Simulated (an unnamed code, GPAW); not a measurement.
## TeWSe (model structure): second-harmonic generation and kin

Wanted: χ(2) of TeWSe (model structure) below and across the gap. The cell was made here by substitution or stacking, whether or not such a phase is known. The cell is first relaxed with the unnamed code.

Method: DFT, PBE, plane-wave PAW (GPAW data sets), scalar-relativistic, independent-particle second-harmonic generation, in GPAW 26.7.0.

This is a report of a sequence of runs, with most program output left out.

### Step 1. Set-up

The cell holds 3 atoms: 1 W, 1 Te and 1 Se. Cell: a = 3.429 Å, b = 3.429 Å, c = 30.708 Å, α = 90.0°, β = 90.0°, γ = 120.0°. The Te of the upper face replaced by Se in a single layer of Te2W. Vacuum lies along c. The height across the vacuum is the one that the program set for its solve, not the one typed.

### Step 2. Relaxation

The structure was built or cut out here, so it is relaxed before any spectrum is computed.

This step: DFT, PBE, plane-wave PAW, default files, scalar-relativistic, relaxation (unnamed code).

Input file input.yaml:

```yaml
crystal:
  lattice:
    - [3.4289019093, 2.9e-09, 0.0]
    - [-1.7144509572, 2.9695161591, 0.0]
    - [0.0, 0.0, 19.58657358]
  atoms:
    - { symbol: W, position: [0.6666666667, 0.3333333333, 0.5] }
    - { symbol: Te, position: [0.0, 0.0, 0.41182941] }
    - { symbol: Se, position: [0.0, 0.0, 0.58817059] }
  periodic: [true, true, false]
kpoints:
  mp_grid: { grid: [8, 8, 1] }
scf:
  occupations: { method: fermi_dirac, width: 0.05 }
hamiltonian:
  xc: pbe
output:
  forces: true
  stress: true
relax:
  f_tol: 0.02
  max_steps: 50
  cell: {}
```

On the command line:

```bash
> dft run input.yaml --threads 1 --pin off --max-ram 4096MiB --backend cpu --events-out ev --progress --plain --runs-dir out
```

Elapsed: 48 s, on 1 thread of Arm Neoverse V2, shared host; peak memory 0.49 GiB.

With the open boundary the program solves in a cell lengthened to 30.7 Å along the normal; volumes below are of that cell.

The steps of the relaxation:

```csv
step,energy less that of the first step (eV),largest force component (eV/Å),volume (Å³)
1,0.0000,3.3019,312.67
2,0.1135,3.4396,314.77
3,-0.1990,0.5620,315.23
4,-0.2113,0.1511,315.93
5,-0.2124,0.0513,313.76
6,-0.2125,0.0003,314.21
7*,-0.2125,0.0004,314.21
```

Relaxation steps marked * repeat the geometry before them on a plane-wave basis chosen anew for their cell, so energy and pressure can jump there. Relaxation step 2 was tried and not accepted.

Forces are held to the 6 operations that the run works with; a distortion that breaks them can't arise in this run.

```csv
cell as run,before,after,change
a (Å),3.429,3.437,+0.2 %
b (Å),3.429,3.437,+0.2 %
```

The atoms that moved most (Å, along periodic axes as changes of fractional coordinates times the final cell, across vacuum about the mean position):

```csv
atom,dx,dy,dz,length
W1,0.000,0.000,0.083,0.083
Te2,0.000,0.000,-0.063,0.063
Se3,0.000,0.000,-0.020,0.020
```

Final coordinates:

```xyz
3
Lattice="3.4373 0.0000 0.0000 -1.7187 2.9768 0.0000 0.0000 0.0000 30.7078" Properties=species:S:1:pos:R:3
W     1.7187    0.9923    9.8762
Te    0.0000    0.0000    8.0037
Se    0.0000    0.0000   11.4999
```

The relaxation ends with a largest force component of 3.8e-4 eV/Å.

### Step 3. Ground state

The self-consistent density comes first; it also tells whether there is a gap, which decides the occupations and the need for a Drude term.

This step: DFT, PBE, plane-wave PAW (GPAW data sets), scalar-relativistic, ground state (GPAW 26.7.0).

The cell differs from the one that the last finished run ended in (c 30.708 → 19.587 Å).

Input file gs.py:

```python
from ase import Atoms
from ase.dft.bandgap import bandgap
from gpaw import GPAW, PW, FermiDirac

atoms = Atoms(['W', 'Te', 'Se'],
              cell=[[3.437336231994, 0.000000002893, 0.000000000000],
                    [-1.718668118503, 2.976820496809, 0.000000000000],
                    [0.000000000000, 0.000000000000, 19.586573580000]],
              scaled_positions=[[0.666666666667, 0.333333333333, 0.506353324100],
                                [0.000000000000, 0.000000000000, 0.410749161900],
                                [0.000000000000, 0.000000000000, 0.589250838100]],
              pbc=[True, True, False])
atoms.calc = GPAW(mode=PW(500), xc='PBE', kpts={'size': (8, 8, 1), 'gamma': True},
                  occupations=FermiDirac(0.05), maxiter=150, txt='gs.txt')
print('energy (eV)', atoms.get_potential_energy())
print('Fermi level (eV)', atoms.calc.get_fermi_level())
print('valence electrons', atoms.calc.get_number_of_electrons())
print('gap (eV)', bandgap(atoms.calc, output=None)[0])
print('direct gap (eV)', bandgap(atoms.calc, direct=True, output=None)[0])
atoms.calc.write('gs.gpw')
```

On the command line:

```bash
> OMP_NUM_THREADS=1 python gs.py
```

Read-outs, printed or worked out from the files:

- energy: -19.15 eV
- Fermi energy: 0.2502 eV
- gap on the k-mesh: 1.649 eV
- direct gap on the mesh: 1.649 eV
- electrons: 26

There is a gap, 1.65 eV on this mesh (points off the mesh can give less).

### Step 4. Momentum matrix elements

First the matrix elements, on the mesh without point-group folding.

This step: DFT, PBE, plane-wave PAW (GPAW data sets), scalar-relativistic, bands at fixed density, momentum matrix elements (GPAW 26.7.0).

Input file nlo.py:

```python
from ase.dft.bandgap import bandgap
from gpaw import GPAW, FermiDirac
from gpaw.nlopt.matrixel import make_nlodata

calc = GPAW('gs.gpw').fixed_density(kpts={'size': (16, 16, 1), 'gamma': True}, nbands=35, convergence={'bands': 29},
                                    occupations=FermiDirac(0.001), symmetry={'point_group': False, 'time_reversal': True}, txt='nlo.txt')
print('gap (eV)', bandgap(calc, output=None)[0])
print('direct gap (eV)', bandgap(calc, direct=True, output=None)[0])
print('top band over the Fermi level (eV)', min(calc.get_eigenvalues(kpt=k)[28] for k in range(len(calc.get_ibz_k_points()))) - calc.get_fermi_level())
calc.write('nlo.gpw', mode='all')
make_nlodata('nlo.gpw', ni=1, nf=29).write('mml.npz')
```

On the command line:

```bash
> OMP_NUM_THREADS=1 python nlo.py
```

Numbers from this step:

```
direct gap on the mesh : 1.449 eV
```

### Step 5. Second-harmonic generation

The second-order response, which needs sums over three bands.

This step: DFT, PBE, plane-wave PAW (GPAW data sets), scalar-relativistic, independent-particle second-harmonic generation (GPAW 26.7.0).

Input file shg.py:

```python
import numpy as np
from gpaw.mpi import world
from gpaw.nlopt.basic import NLOData
from gpaw.nlopt.shg import get_shg

nlodata = NLOData.load('mml.npz', comm=world)
w = np.linspace(0.05, 6, 121)
for pol in ['xxy', 'xxz', 'zxx']:
    x = get_shg(nlodata, freqs=w, eta=0.05, pol=pol, eshift=0, gauge='lg', out_name=f'shg_{pol}.npy')
    np.savetxt(f'shg_{pol}.txt', np.c_[w, x[1].real * 1e12, x[1].imag * 1e12], fmt='%.5g', header='eV, Re and Im chi(2) in pm/V')
```

On the command line:

```bash
> OMP_NUM_THREADS=1 python shg.py
```

Read-outs, printed or worked out from the files:

* largest chi(2) component at low energy: 175.6 nm pm/V
* largest chi(2) at a resonance: 958.8 nm pm/V

Sum at mesh points, not converged in k. The |χ(2)(−2ω;ω,ω)| by pump photon energy; values in nm pm/V:

```csv
pump photon energy (eV),xxy,xxz,zxx
0.25,195,5.84,50.2
0.50,291,13.2,59.8
0.75,570,67.4,76.8
1.00,382,50.2,42.0
1.25,645,120,184
1.50,345,124,174
1.75,519,224,169
2.00,405,153,139
2.25,831,277,492
2.50,465,171,257
2.75,127,174,267
3.00,302,111,254
3.25,394,137,136
3.50,221,103,231
3.75,64.8,75.3,67.8
4.00,159,51.3,52.8
4.25,117,79.1,95.0
4.50,75.7,75.3,302
4.75,127,138,147
5.00,37.6,107,280
5.25,38.3,109,11.3
5.50,61.2,15.9,62.6
5.75,38.6,29.1,68.9
6.00,24.4,20.5,56.2
```

### Step 6. Results

```
largest chi(2) component at low energy (second-harmonic generation, xxy) : 176 nm pm/V
```

In words: The largest component at low energy is 176 nm pm/V; the highest resonance of the components run reaches 959 nm pm/V on the program's fine grid, a height that hangs on mesh and broadening. Heights and fine structure depend on the k-mesh and the broadening typed. These are independent-particle sums without local fields or excitons, and a gap that is too small makes χ(2) too large. The scripts print values over the cell's volume; the tables give them times the cell height, 1.96 nm. Spin-orbit coupling is left out although heavy atoms are present. Besides steps told in other documents, this task had 1 run with a known fault of program or setting; those not told in a step above aren't shown.

[Machine, clock and banner lines and Python warnings are left out of the logs.]

[Logs are printed without paths, hosts, clocks, repeated set-up lines and the standing remarks that a program may print on its own settings, such as how far it seeks lower states.]

[Hosts, paths, dates, database ids (printed as entryN), source tags and the programs' standing remarks are cut or masked in the printed files.]
